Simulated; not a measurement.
# InSe (model structure): what the settings do to the optical spectrum, part 2 of 2

Settings are changed, step by step, from a base run on InSe (model structure). The cell was made here by substitution or stacking, whether or not such a phase is known.

DFT, PBE, plane-wave PAW, default files, scalar-relativistic, independent-particle optical response without local fields.

So far: The starting structure; Relaxation; Spectrum; Uniaxial strain, x +4.0 %; Settings drawn wide.

### Step 6. Another setting tried

In this try the input is made faulty on purpose, to show what that does.

input.yaml reads:

```yaml
crystal:
  lattice:
    - [7.0741549538, 0.0, 0.0]
    - [3.5370774769, 2.0421326334, 0.0]
    - [0.0, 0.0, 20.37]
  atoms:
    - { symbol: In, position: [0.6666666667, 0.0, 0.4306633401] }
    - { symbol: In, position: [0.6666666667, 0.0, 0.5693366599] }
    - { symbol: Se, position: [0.0, 0.0, 0.3680777748] }
    - { symbol: Se, position: [0.0, 0.0, 0.6319222252] }
kpoints:
  mp_grid: { grid: [13, 13, 1] }
scf:
  occupations: { method: fixed }
  max_iter: 2
  convergence: { accept_max_iter: true }
hamiltonian:
  xc: pbe
  pseudopotentials: { kind: paw }
output:
  optics:
    e_range: [0, 10]
    de: 0.05
    sigma: 0.1
    nscf_kmesh: { grid: [24, 24, 1] }
    bands: { spectra_wanted_up_to: 10 }
```

The run is started by

```console
$ dft run input.yaml --threads 4 --pin off --max-ram 8192MiB --backend cpu --events-out ev --progress --plain --runs-dir out
```

Numbers of over 12 decimals in the logs are rounded to 6 here.

What it wrote:

```text
Warning: scf.convergence.dr2_threshold = 1e-7 eV is looser than 1e-11 eV, the default for `output.optics` on PAW and all-electron files, and scf.convergence.accept_max_iter lets an SCF close with it unmet: empty levels that such a close leaves unsettled move lines of the spectra; remove scf.convergence.accept_max_iter, and set scf.convergence.dr2_threshold to the tightest value that every SCF of the run reaches
settings of this run that can trade accuracy for cost: scf.convergence.accept_max_iter: true. Do not mix this run's numbers with those of runs without the same settings; the input reference describes each key
Engine: dft, x86_64-unknown-linux-gnu
Pseudopotentials: kind: paw
Pseudopotential: In, paw, valence charge 13, recommended cutoff 420 eV (normal), In.paw
Pseudopotential: Se, paw, valence charge 16, recommended cutoff 420 eV (normal), Se.paw
Functional definition: PBE
  parameter kappa = 0.804
  parameter beta = 0.066725
  exchange = pbe_x(kappa = kappa, mu = beta*pi^2/3)
  correlation = pbe_c(beta = beta)
Crystal: 4 atoms, lattice volume = 294.272 Å³
Basis set: ecut = 420 eV, 5733 PW (Γ)
Bands: 35, of which v1, the nominal top of the filled ones, is band 29 counted from 1 (28 counted from 0)
Symmetry: 12 space group operations
Space group: P-6m2 (ITA 187), of the structure as read, at distance tolerance 6.7e-5 Å
k-points: 21 of 169 (time reversal used)
Non-local potential: In, projectors of the file, l = 0: 2, l = 1: 2, l = 2: 2, l = 3: 2
Non-local potential: Se, projectors of the file, l = 0: 2, l = 1: 2, l = 2: 3, l = 3: 1
PAW form: soft (Blöchl's): semilocal exchange-correlation on the pseudo side does not see the compensation charge
PAW one-centre angular grid: In, 590 points (default); XC on 64 Gauss nodes
PAW one-centre angular grid: Se, 590 points (default); XC on 64 Gauss nodes
Initial density: superposition of atomic densities (neutral atoms: chi_scale 0, normalization atom), corrected by the library's trained network
Initial wavefunctions: pseudopotential atomic-orbital guess
Functional: x = pbe(κ = 0.804, μ = 0.219515), c = pbe(β = 0.066725)
SCF iter   1: F=—  HF=-22135.941708 eV  |F-HF|=—  |Δ(HF+E_count)|=         —  Δρ=1.38e-3  dr2=1.09e-2  ethr=1.77e-3  ⟨swp⟩=10.9  Hψ=7743  notcnv=0
preconditioner: auto → Resta (q_TF=auto, 2.081 Å⁻¹)  ε∞=1.9  [insulator: Δε(μ)=1.400 eV  Ē_g=13.734 eV  n_scr=54 (ndim 8)  ℏωp=13.3 eV  f_vac=0.585  ε∞_Penn≈1.9  vacuum switching on, ρ_ref=1.4e-2 e/Å³]
SCF iter   2: F=-22135.938613 eV  HF=-22135.940433 eV  |F-HF|=1.82e-3  |Δ(HF+E_count)|=   1.27e-3  Δρ=5.59e-4  dr2=2.68e-3  ethr=1.89e-5  ⟨swp⟩=6.5  Hψ=4173  notcnv=0
stopped at the declared iteration budget: scf.max_iter = 2 spent with dr2 = 2.7e-3 eV against the standard gate 1.0e-7 eV (scf.convergence.accept_max_iter; the run is reported unconverged — every observable carries the unconverged density's error)
SCF 1 stopped at its iteration budget after 2 iterations (unconverged): F = -22135.938613 eV  dr2 = 2.68e-3
  greatest PAW one-centre occupation: 1.000 electrons in one spin orbital (limit 2), on the Se atom at site 3 (counted from 0), in its partial waves of l = 2
NSCF: frozen V_eff on 61 k-points
NSCF: frozen V_eff on 1 k-points
[...]
output.optics: what the bands over the 63 summed would add to eps1, eps2 and the energy-loss function is held between a lower and an upper bound (9 Lanczos steps). eps1, eps2 and their loss function (loss_summed_bands) are given on every row as the summed bands alone make them. Along an axis, on a row where the two bounds hold the loss function to about 1 % of the greater of itself and 0.5 % of |1/eps|, its cell (loss_completed) is given, with the completed eps1 and eps2 that it is formed of (a cell that is left empty reads nan in the table and null in the record). The two bounds hold it so along every axis on all 201 rows up to 10.000 eV. [rest of the remark cut]
SCF stopped at the declared iteration budget after 2 iterations (unconverged)
Free energy (F): -22135.938613 eV
Harris-Foulkes:  -22135.940433 eV  (|F-HF|=1.82e-3)
Internal energy: -22135.938613 eV  (E = F + TS)
E sigma→0 (E₀):  -22135.938613 eV
Fermi energy:    -0.943526 eV
--- Per-component energies (eV) ---
  E_band       = -1344.656686
  E_kinetic    = 720.638436
  E_local      = -35253.177873  (includes V_loc(G=0)·N_el)
  E_nonlocal   = -457.542752
  E_hartree    = 17101.326693
  E_xc         = -637.655649
  E_vxc        = -393.012300  (∫ρ·V_xc dr)
  E_paw        = -12132.418169  (= ΣΔE_a)
  E_vpaw       = -169.429818  (= ΣTr[D̂ρ^β])
  E_aug_tail   = -0.001155  (compensation charges beyond the density's cutoff)
  E_ewald      = 8522.891857
  E_smearing   = -0.000000  (= −TS)
  E_closure    = 0.000000  (closes the sum)
  Σ components = -22135.938613   (vs F -22135.938613, Δ=0.00e0)
--- Band table (eV; the first three rows and the last of 21) ---
  k-point 0: bands = [... 25 lower, -1.5359, -1.4642, -1.4642, -1.0159, 0.4586, 1.6818, 3.9479, 3.9479, ... 2 higher]
  k-point 1: bands = [... 25 lower, -2.1831, -1.7599, -1.6604, -0.9435, 1.1832, 2.4582, 3.1678, 4.0920, ... 2 higher]
  k-point 2: bands = [... 25 lower, -2.6088, -2.4357, -2.2476, -1.0434, 1.8572, 2.3985, 3.2722, 4.0861, ... 2 higher]
  k-point 20: bands = [... 25 lower, -2.6634, -2.2473, -2.1025, -1.2030, 1.5660, 1.6054, 3.6073, 3.7926, ... 2 higher]
settings of this run that can trade accuracy for cost: scf.convergence.accept_max_iter: true. Do not mix this run's numbers with those of runs without the same settings; the input reference describes each key
```

Run time: 83 s. Hardware: 4 threads of Intel Xeon Platinum 8259CL at 2.50GHz (Skylake/Cascade Lake), shared host; peak memory 1.9 GiB.

The run stopped without converging, so none of its numbers is a property of the system.

The fault put into the input: a ground state stopped after two or three iterations (scf.convergence = {"accept_max_iter": true}).

The cure is to go back to the base run's input.

### Step 7. Biaxial strain, x +4.0 %, y +4.0 %

Deforming the cell changes overlaps and with them gaps and oscillator strengths.

input.yaml, the sections that differ from step 6:

```yaml
crystal:
  lattice:
    - [7.3571211519, 0.0, 0.0]
    - [3.678560576, 2.1238179388, 0.0]
    - [0.0, 0.0, 20.37]
  atoms:
    - { symbol: In, position: [0.6666666667, 0.0, 0.4306633401] }
    - { symbol: In, position: [0.6666666667, 0.0, 0.5693366599] }
    - { symbol: Se, position: [0.0, 0.0, 0.3680777748] }
    - { symbol: Se, position: [0.0, 0.0, 0.6319222252] }
kpoints:
  mp_grid: { grid: [12, 12, 1] }
scf:
  occupations: { method: fixed }
# hamiltonian, output: as in step 6
```

What it wrote:

```text
[...]
Crystal: 4 atoms, lattice volume = 318.285 Å³
Basis set: ecut = 420 eV, 6195 PW (Γ)
Bands: 35, of which v1, the nominal top of the filled ones, is band 29 counted from 1 (28 counted from 0)
[...]
k-points: 19 of 144 (time reversal used)
[...]
SCF 1 converged in 9 iterations: F = -22135.815656 eV  dr2 = 8.47e-12
[...]
SCF converged after 9 iterations
Free energy (F): -22135.815656 eV
[...]
Fermi energy:    -1.289308 eV
[...]
(head of the table of spectra)
# eps_inf(xx yy zz) = 4.277420 4.277420 4.477575
# eps_inf_bands = all
# eps_inf_summed_bands(xx yy zz) = 4.214808 4.214808 4.413619
# eps_inf_completed(xx yy zz) = 4.277420 4.277420 4.477575
# k_sum = mesh_cells
# eps2_relative_error = 0.0072
# eps_inf_relative_error = 0.0037
# f_sum_n_eff(xx yy zz) = 20.171684 20.171684 20.079261 of n_electrons = 58.000000
# f_sum_n_eff_momentum_only(xx yy zz) = 17.386435 17.386435 17.238563
# n_bands = 64
# n_bands_set_by = photon_energy
# valid_up_to_ev = 14.688940
# evaluated_top_ev = 63.250000
# all_electron_strengths = true
# band_completion = completed
# lanczos_steps = 10
# wanted_up_to_ev = 10.000000
# change_inside_cells = 0.0003 (estimated)
```

Wall time 99 s (4 threads); peak memory 2 GiB; 6.2 min of CPU time.

Read-outs, printed or worked out from the files:

| Item | Value |
| --- | --- |
| static polarisability along x | 5.313 Å |
| onset (0.5 % absorbance, or the direct gap if higher) | 1.580 eV |
| strongest absorbance peak | 3.763 eV |
| peak absorbance | 27.36 % |
| least direct gap on the mesh | 1.065 eV |
| bands summed | 64 |
| spectra valid up to | 14.69 eV |
| program's estimate of the k-sum error in Im epsilon | 0.72 % |
| electrons in the f-sum | 20.17 |

The atoms keep their fractional positions in the strained cell; they aren't relaxed.

The absorbance of the free sheet has structure finer than the step of the table below, so its rows give means over 0.25 eV, whole bins alone (the curve runs from 0 to 10 eV). Peaks (eV: height): base run 4.200: 24.9, 5.050: 16.7, 6.100: 21.4, 8.950: 9.56; biaxial strain, x +4.0 %, y +4.0 % 3.350: 22.7, 3.750: 27.3, 5.900: 19.8.

The runs together. Absorbance of the free sheet against photon energy; means over each step:

```csv
photon energy (eV),base run (%),"biaxial strain, x +4.0 %, y +4.0 % (%)"
1.25,0,2.9e-5
1.50,0,0.231
1.75,0.146,2.36
2.00,2.11,2.78
2.25,2.66,2.78
2.50,2.62,3.12
2.75,4.07,5.78
3.00,7.11,8.90
3.25,9.76,17.7
3.50,16.3,19.8
3.75,23.2,25.0
4.00,23.6,18.3
4.25,22.8,13.7
4.50,17.0,14.0
4.75,13.1,15.5
5.00,15.3,13.1
5.25,13.4,10.1
5.50,13.6,10.2
5.75,16.7,17.0
6.00,19.1,17.3
6.25,17.4,15.5
6.50,15.3,11.5
6.75,13.9,9.54
7.00,10.5,9.13
7.25,8.89,7.41
7.50,8.35,7.59
7.75,8.85,7.75
8.00,8.41,7.21
8.25,6.58,5.89
8.50,5.46,5.36
8.75,7.00,6.64
9.00,8.33,7.15
9.25,6.60,7.62
9.50,7.92,6.57
9.75,7.01,5.46
```

The static polarisability goes from 5.10 to 5.31 Å, the least direct gap goes from 1.47 to 1.06 eV, the onset goes from 1.86 to 1.58 eV and the strongest peak goes from 4.19 to 3.76 eV, at about the same cost.

### Step 8. Scissors of 0.5 eV

The gap is opened by hand; the transitions move up and the static response falls.

Edit input.yaml of step 7 so:

```diff
@@ -2,4 +2,4 @@
   lattice:
-    - [7.3571211519, 0.0, 0.0]
-    - [3.678560576, 2.1238179388, 0.0]
+    - [7.0741549538, 0.0, 0.0]
+    - [3.5370774769, 2.0421326334, 0.0]
     - [0.0, 0.0, 20.37]
@@ -11,3 +11,3 @@
 kpoints:
-  mp_grid: { grid: [12, 12, 1] }
+  mp_grid: { grid: [13, 13, 1] }
 scf:
@@ -22,2 +22,3 @@
     sigma: 0.1
+    scissors: 0.5
     nscf_kmesh: { grid: [24, 24, 1] }
```

What it wrote:

```text
[...]
Crystal: 4 atoms, lattice volume = 294.272 Å³
Basis set: ecut = 420 eV, 5733 PW (Γ)
Bands: 35, of which v1, the nominal top of the filled ones, is band 29 counted from 1 (28 counted from 0)
[...]
k-points: 21 of 169 (time reversal used)
[...]
SCF 1 converged in 9 iterations: F = -22135.940326 eV  dr2 = 9.64e-12
[...]
SCF converged after 9 iterations
Free energy (F): -22135.940326 eV
[...]
Fermi energy:    -0.955751 eV
[...]
(head of the table of spectra)
# eps_inf(xx yy zz) = 3.815253 3.815253 3.816973
# eps_inf_bands = all
# eps_inf_summed_bands(xx yy zz) = 3.747038 3.747038 3.745904
# eps_inf_completed(xx yy zz) = 3.815253 3.815253 3.816973
# k_sum = mesh_cells
# eps2_relative_error = 0.0076
# eps_inf_relative_error = 0.0039
# f_sum_n_eff(xx yy zz) = 20.057926 20.057926 19.874268 of n_electrons = 58.000000
# f_sum_n_eff_momentum_only(xx yy zz) = 17.249036 17.249036 16.984262
# n_bands = 60
# n_bands_set_by = photon_energy
# valid_up_to_ev = 14.813639
# evaluated_top_ev = 63.650000
# all_electron_strengths = true
# band_completion = completed
# lanczos_steps = 9
# wanted_up_to_ev = 10.000000
# change_inside_cells = 0.0003 (estimated)
```

Wall time 85 s (4 threads); peak memory 1.9 GiB; 5.3 min of CPU time.

Numbers from this step:

| Property | Result |
| --- | --- |
| static polarisability along x | 4.564 Å |
| onset (0.5 % absorbance, or the direct gap if higher) | 2.344 eV |
| strongest absorbance peak | 4.689 eV |
| peak absorbance | 26.92 % |
| least direct gap on the mesh | 1.970 eV |
| bands summed | 60 |
| spectra valid up to | 14.81 eV |
| program's estimate of the k-sum error in Im epsilon | 0.76 % |
| electrons in the f-sum | 20.06 |

The absorbance of the free sheet has structure finer than the step of the table below, so its rows give means over 0.25 eV, whole bins alone (the curve runs from 0 to 10 eV). Peaks (eV: height): base run 4.200: 24.9, 5.050: 16.7, 6.100: 21.4, 8.950: 9.56; scissors of 0.5 eV 4.700: 26.9, 5.550: 18.0, 6.600: 22.7, 9.450: 10.0.

The runs together. Table of absorbance of the free sheet by photon energy; means over each step:

| photon energy (eV) | base run (%) | scissors of 0.5 eV (%) |
| --- | --- | --- |
| 1.50 | 0 | 0 |
| 1.75 | 0.146 | 0 |
| 2.00 | 2.11 | 0 |
| 2.25 | 2.66 | 0.185 |
| 2.50 | 2.62 | 2.61 |
| 2.75 | 4.07 | 3.23 |
| 3.00 | 7.11 | 3.12 |
| 3.25 | 9.76 | 4.75 |
| 3.50 | 16.3 | 8.17 |
| 3.75 | 23.2 | 11.1 |
| 4.00 | 23.6 | 18.1 |
| 4.25 | 22.8 | 25.4 |
| 4.50 | 17.0 | 25.6 |
| 4.75 | 13.1 | 24.7 |
| 5.00 | 15.3 | 18.5 |
| 5.25 | 13.4 | 14.3 |
| 5.50 | 13.6 | 16.5 |
| 5.75 | 16.7 | 14.5 |
| 6.00 | 19.1 | 14.6 |
| 6.25 | 17.4 | 17.9 |
| 6.50 | 15.3 | 20.3 |
| 6.75 | 13.9 | 18.5 |
| 7.00 | 10.5 | 16.3 |
| 7.25 | 8.89 | 14.7 |
| 7.50 | 8.35 | 11.2 |
| 7.75 | 8.85 | 9.44 |
| 8.00 | 8.41 | 8.85 |
| 8.25 | 6.58 | 9.36 |
| 8.50 | 5.46 | 8.88 |
| 8.75 | 7.00 | 6.95 |
| 9.00 | 8.33 | 5.76 |
| 9.25 | 6.60 | 7.37 |
| 9.50 | 7.92 | 8.75 |
| 9.75 | 7.01 | 6.93 |

The static polarisability goes from 5.10 to 4.56 Å, the least direct gap goes from 1.47 to 1.97 eV, the onset goes from 1.86 to 2.34 eV and the strongest peak goes from 4.19 to 4.69 eV, at about the same cost.

### Step 9. Cost and result

Missteps, static runs and runs along another axis are left out of this table.

Times are for 4 threads of Intel Xeon Platinum 8259CL at 2.50GHz (Skylake/Cascade Lake), shared host. Results by setting:

```
no.                                 run  least direct gap on the mesh (eV)  static polarisability along x (Å)  onset (0.5 % absorbance, or the direct gap if higher) (eV)  strongest absorbance peak (eV)  time  memory (GiB)
  1                            spectrum                              1.470                              5.099                                                       1.855                           4.190  88 s           1.9
  2  biaxial strain, x +4.0 %, y +4.0 %                              1.065                              5.313                                                       1.580                           3.763  99 s           2.0
  3                  scissors of 0.5 eV                              1.970                              4.564                                                       2.344                           4.689  85 s           1.9
```

### Step 10. Outcome

```
static polarisability along x                         : 5.10 Å
onset (0.5 % absorbance, or the direct gap if higher) : 1.86 eV
strongest absorbance peak                             : 4.19 eV
peak absorbance                                       : 24.9 %
```

In words: The static polarisability, missteps apart, moves most in “scissors of 0.5 eV” (-11 %) and “biaxial strain, x +4.0 %, y +4.0 %” (+4 %). In the base run the highest peak of the absorbance is 24.9 % of normally incident light, at 4.19 eV (E ∥ x, up to 10 eV). Across the runs of step 9 the least direct gap on the mesh runs from 1.06 eV (biaxial strain, x +4.0 %, y +4.0 %) to 1.97 eV (scissors of 0.5 eV). Excitons and phonon-assisted transitions are missing, and so are local fields; PBE gaps are as a rule too small, which pulls the onset down and the polarisability up. In the base run ε includes the program's bounded estimate of what the bands above those summed add. Spin-orbit coupling is left out although heavy atoms are present. In the base run the cell is 20.4 Å high, and the in-plane polarisability is (ε − 1) times that height over 4π; a run in another cell uses its own height. Besides steps told in other documents, this task had 2 steps that the program refused or didn't finish and 1 step that ran out of time; those not told in a step above aren't shown.

[Logs are printed without paths, hosts, clocks, repeated set-up lines and the standing remarks that a program may print on its own settings, such as how far it seeks lower states.]

[Hosts, paths, dates, database ids (printed as entryN), source tags and the programs' standing remarks are cut or masked in the printed files.]
